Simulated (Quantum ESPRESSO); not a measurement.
# Magnetic state of MnS2 (Hauerite) from several starts

Aim: find out which collinear order of MnS2 (Hauerite) costs least.

Main program and level: Quantum ESPRESSO 7.5; LDA with U = 4 eV on Mn d (ortho-atomic projectors); plane waves with GBRV 1.5 LDA potentials, no spin-orbit coupling.

Report form: the programs' logs are mostly left out.

## Step 1: Starting point

The structure is cubic, space group Pa-3 (No. 205). Conventional cell: a = 6.097 Å, b = 6.097 Å, c = 6.097 Å, α = 90.00°, β = 90.00°, γ = 90.00°. Nearest to Mn lie 6 S at 2.59 Å. Nearest to S lie 1 S at 2.09 Å and 3 Mn at 2.59 Å. Farther neighbours and most contacts between anions are not listed.

The cell comes from the Crystallography Open Database.

## Step 2: Run 1, typed as ferro ++++

The signs are those of the starting moments on the seeded atoms, the atoms that are given a moment.

File pw.in:

```
&CONTROL
  calculation = 'scf'
  prefix = 'pwscf'
  outdir = './tmp'
  pseudo_dir = './pseudo'
  disk_io = 'nowf'
/
&SYSTEM
  ibrav = 0
  celldm(1) = 8
  nat = 12
  ntyp = 2
  ecutwfc = 40
  ecutrho = 280
  nbnd = 79
  occupations = 'smearing'
  smearing = 'fd'
  degauss = 0.00367493
  nspin = 2
  starting_magnetization(1) = 0.3
  starting_magnetization(2) = 0
/
&ELECTRONS
  conv_thr = 2.4d-08
  electron_maxstep = 150
  mixing_beta = 0.3
/
ATOMIC_SPECIES
Mn     54.9380 mn_lda_v1.5.uspp.F.UPF
S      32.0600 s_lda_v1.4.uspp.F.UPF
CELL_PARAMETERS alat
   1.4402075227304    0.0000000000000    0.0000000000000
   0.0000000000000    1.4402075227304    0.0000000000000
   0.0000000000000    0.0000000000000    1.4402075227304
ATOMIC_POSITIONS crystal
Mn      0.0000000000    0.0000000000    0.0000000000
Mn      0.5000000000    0.0000000000    0.5000000000
Mn      0.5000000000    0.5000000000    0.0000000000
Mn      0.0000000000    0.5000000000    0.5000000000
S       0.4012000000    0.4012000000    0.4012000000
S       0.0988000000    0.5988000000    0.9012000000
S       0.9012000000    0.0988000000    0.5988000000
S       0.5988000000    0.9012000000    0.0988000000
S       0.5988000000    0.5988000000    0.5988000000
S       0.9012000000    0.4012000000    0.0988000000
S       0.0988000000    0.9012000000    0.4012000000
S       0.4012000000    0.0988000000    0.9012000000
K_POINTS automatic
4 4 4 0 0 0
HUBBARD {ortho-atomic}
U Mn-3d 4.0000
```

Launch:

```
> OMP_NUM_THREADS=1 mpirun -n 4 pw.x -nk 4 -in pw.in > pw.out
```

Wall time 1.7 min (4 MPI ranks of Arm Neoverse V2, shared host); peak memory 1.2 GiB; 6.9 min of CPU time.

Spin moment in the atom's sphere by atom:

```tsv
atom	spin moment in the atom's sphere (μB)
Mn1	4.42
Mn2	4.42
Mn3	4.42
Mn4	4.42
S5	0.06
S6	0.06
S7	0.06
S8	0.06
S9	0.06
S10	0.06
S11	0.06
S12	0.06
```

This step gave:

```
smearing term TS       : 3.55e-4 eV
magnetization          : 20.00 μB
absolute magnetization : 20.00 μB
final state            : ferromagnetic
```

Spin density in the ac plane at fractional y = 0.000, with atoms of Mn within 0.2 Å of it.

Values in e/Å³, 9 rows by 16 columns, each cell a mean:
```
3.3 1.2 0.2 0.0 0.0 0.0 0.0 0.0 0.0 0.0 0.0 0.0 0.0 0.1 0.5 2.3
0.1 0.1 0.0 0.0 0.0 0.0 0.0 0.0 0.0 0.0 0.0 0.0 0.0 0.0 0.1 0.1
0.0 0.0 0.0 0.0 0.0 0.0 0.0 0.0 0.1 0.0 0.0 0.0 0.0 0.0 0.0 0.0
0.0 0.0 0.0 0.0 0.0 0.1 0.3 1.4 1.9 0.7 0.1 0.0 0.0 0.0 0.0 0.0
0.0 0.0 0.0 0.0 0.0 0.1 0.8 4.4 6.0 2.1 0.3 0.0 0.0 0.0 0.0 0.0
0.0 0.0 0.0 0.0 0.0 0.0 0.2 0.6 0.8 0.3 0.1 0.0 0.0 0.0 0.0 0.0
0.0 0.0 0.0 0.0 0.0 0.0 0.0 0.0 0.0 0.0 0.0 0.0 0.0 0.0 0.0 0.0
0.4 0.2 0.1 0.0 0.0 0.0 0.0 0.0 0.0 0.0 0.0 0.0 0.0 0.0 0.1 0.3
5.0 1.8 0.3 0.0 0.0 0.0 0.0 0.0 0.0 0.0 0.0 0.0 0.0 0.1 0.7 3.7
```
Columns run along a (6.1 Å), rows up along c (6.1 Å). Atoms in or near the plane, at fractional coordinates: Mn at (0.00, 0.00), Mn at (0.50, 0.50).

Valence density in the ac plane at fractional y = 0.000, with atoms of Mn within 0.2 Å of it. It is the smooth field of the valence electrons, not physical close to the nuclei.

Values in e/Å³, 9 rows by 16 columns, each cell a mean:
```
10  4  0  0  1  1  1  1  1  0  0  0  0  0  1  8
 0  0  0  0  0  1  1  1  0  0  0  0  0  0  0  0
 0  0  0  0  0  0  0  0  0  0  0  0  0  1  1  1
 1  0  0  0  0  0  1  5  6  2  0  0  1  1  1  1
 1  1  1  1  0  0  2 14 15  7  1  0  0  0  1  1
 1  1  1  1  0  0  0  2  2  1  0  0  0  0  0  0
 0  1  0  0  0  0  0  0  0  0  0  0  0  0  0  0
 1  1  0  0  0  0  0  0  1  1  1  1  0  0  0  1
13  6  1  0  0  0  1  1  1  1  1  1  0  0  2 12
```
Columns run along a (6.1 Å), rows up along c (6.1 Å). Atoms in or near the plane, at fractional coordinates: Mn at (0.00, 0.00), Mn at (0.50, 0.50).

## Step 3: Run 2 (antiferro ++−−)

pw.in, as its differences from that of step 2:

```diff
@@ -11,6 +11,6 @@
   nat = 12
-  ntyp = 2
+  ntyp = 3
   ecutwfc = 40
   ecutrho = 280
-  nbnd = 79
+  nbnd = 70
   occupations = 'smearing'
@@ -20,3 +20,4 @@
   starting_magnetization(1) = 0.3
-  starting_magnetization(2) = 0
+  starting_magnetization(2) = -0.3
+  starting_magnetization(3) = 0
 /
@@ -28,3 +29,4 @@
 ATOMIC_SPECIES
-Mn     54.9380 mn_lda_v1.5.uspp.F.UPF
+Mn1    54.9380 mn_lda_v1.5.uspp.F.UPF
+Mn2    54.9380 mn_lda_v1.5.uspp.F.UPF
 S      32.0600 s_lda_v1.4.uspp.F.UPF
@@ -35,6 +37,6 @@
 ATOMIC_POSITIONS crystal
-Mn      0.0000000000    0.0000000000    0.0000000000
-Mn      0.5000000000    0.0000000000    0.5000000000
-Mn      0.5000000000    0.5000000000    0.0000000000
-Mn      0.0000000000    0.5000000000    0.5000000000
+Mn1     0.0000000000    0.0000000000    0.0000000000
+Mn1     0.5000000000    0.0000000000    0.5000000000
+Mn2     0.5000000000    0.5000000000    0.0000000000
+Mn2     0.0000000000    0.5000000000    0.5000000000
 S       0.4012000000    0.4012000000    0.4012000000
@@ -50,2 +52,3 @@
 HUBBARD {ortho-atomic}
-U Mn-3d 4.0000
+U Mn1-3d 4.0000
+U Mn2-3d 4.0000
```

Run time: 3.9 min. Hardware: 4 MPI ranks; peak memory 1.5 GiB; 16 min of CPU time.

Spin moment in the atom's sphere by atom:

```tsv
atom	spin moment in the atom's sphere (μB)
Mn1	4.37
Mn2	4.37
Mn3	-4.37
Mn4	-4.37
S5	-0.02
S6	-0.02
S7	0.02
S8	0.02
S9	-0.02
S10	-0.02
S11	0.02
S12	0.02
```

Numbers from this step:

```yaml
smearing_term_ts: 1.48e-5 eV
magnetization: 0 μB
absolute_magnetization: 19.04 μB
final_state: antiferromagnetic
```

Spin density in the ac plane at fractional y = 0.000, with atoms of Mn within 0.2 Å of it.

Ten even steps from '_' (0.0 e/Å³) to '@' (6.7 e/Å³), each cell a mean:
```
##::__________________________..++
..______________________________..
__________________________________
__________________________________
__________________________________
__________________________________
________________....______________
______________::##++..____________
______________--@@##..____________
______________..--::______________
__________________________________
__________________________________
__________________________________
__________________________________
__________________________________
==..____________________________--
@@==__________________________..##
```
Columns run along a (6.1 Å), rows up along c (6.1 Å). Atoms in or near the plane, at fractional coordinates: Mn at (0.00, 0.00), Mn at (0.50, 0.50).

Valence density in the ac plane at fractional y = 0.000, with atoms of Mn within 0.2 Å of it. It is the smooth field of the valence electrons, not physical close to the nuclei.

Ten steps, logarithmic in the rise over the least value, from '0' (0 e/Å³) to '9' (16 e/Å³), each cell a mean:
```
98412344432211259
64212344321000135
21012344320000012
10001233210000122
21000112110001233
21000012221012343
32100024663123444
33211138996222344
43332148996212233
34432136884100123
34432112432000012
33321001111100001
22210000122210001
11100001233321001
43100001344431123
86310112344432248
98411233343321269
```
Columns run along a (6.1 Å), rows up along c (6.1 Å). Atoms in or near the plane, at fractional coordinates: Mn at (0.00, 0.00), Mn at (0.50, 0.50).

## Step 4: Run 3 (ferri +++−)

pw.in, as its differences from that of step 3:

```diff
@@ -14,3 +14,3 @@
   ecutrho = 280
-  nbnd = 70
+  nbnd = 74
   occupations = 'smearing'
@@ -39,3 +39,3 @@
 Mn1     0.5000000000    0.0000000000    0.5000000000
-Mn2     0.5000000000    0.5000000000    0.0000000000
+Mn1     0.5000000000    0.5000000000    0.0000000000
 Mn2     0.0000000000    0.5000000000    0.5000000000
```

The job ended after 1.8 min (4 MPI ranks; peak memory 1.2 GiB; 7.3 min of CPU time).

Spin moment in the atom's sphere by atom:

```tsv
atom	spin moment in the atom's sphere (μB)
Mn1	4.40
Mn2	4.40
Mn3	4.40
Mn4	-4.35
S5	0.02
S6	0.02
S7	0.02
S8	0.05
S9	0.02
S10	0.02
S11	0.02
S12	0.05
```

This step gave:

```yaml
smearing_term_ts: 3.08e-5 eV
magnetization: 10 μB
absolute_magnetization: 19.29 μB
final_state: ferrimagnetic
```

## Step 5: The states side by side

An order is kept where moments of 0.15 μB or more survive with the typed signs; meshes match where a doubled cell samples the same k points as the first cell.

Ferrimagnetic means that a moment over 0.15 μB on a transition or rare-earth metal, induced ones included, opposes the net moment. Orders:

```tsv
start	final state	typed order kept	energy over the lowest (meV a seeded atom)	largest site moment (μB)	net moment (μB a cell of the first run)	mesh matched	CPU time (s)
ferro ++++	ferromagnetic	yes	64.43	4.42	20	yes	415.6
antiferro ++--	antiferromagnetic	yes	0	4.371	0	yes	945
ferri +++-	ferrimagnetic	yes	16.1	4.396	10	yes	439.4
```

## Step 6: Occupations of the corrected shells in the lowest state

Occupations of the Hubbard shells:

```tsv
block	type	shell	spin	electrons	occupation numbers
1	Mn1	3d	up	4.957	0.989 0.990 0.991 0.992 0.995
1	Mn1	3d	down	0.33	0.016 0.019 0.035 0.126 0.134
2	Mn1	3d	up	4.957	0.989 0.990 0.991 0.992 0.995
2	Mn1	3d	down	0.33	0.016 0.019 0.035 0.126 0.134
3	Mn2	3d	up	0.33	0.016 0.019 0.035 0.126 0.134
3	Mn2	3d	down	4.957	0.989 0.990 0.991 0.992 0.995
4	Mn2	3d	up	0.33	0.016 0.019 0.035 0.126 0.134
4	Mn2	3d	down	4.957	0.989 0.990 0.991 0.992 0.995
```

## Step 7: What came out

```yaml
lowest_state_found: antiferromagnetic (from antiferro ++--)
largest_site_moment: 4.37 μB
next_state_with_moments: ferrimagnetic, 16.1 meV a seeded atom higher
```

This is the lowest of 3 collinear or spinless starts, no proof of the ground state.

[Logs and program files are shortened in this print: banners, set-up blocks, solver, clock and traceback lines can be left out without a mark of their own.]

[Logs are printed without paths, hosts, clocks, repeated set-up lines and the standing remarks that a program may print on its own settings, such as how far it seeks lower states.]

[Hosts, paths, dates, database ids (printed as entryN), source tags and the programs' standing remarks are cut or masked in the printed files.]

[Where a cell is said to come from a database of computed structures, the database is the Materials Project.]
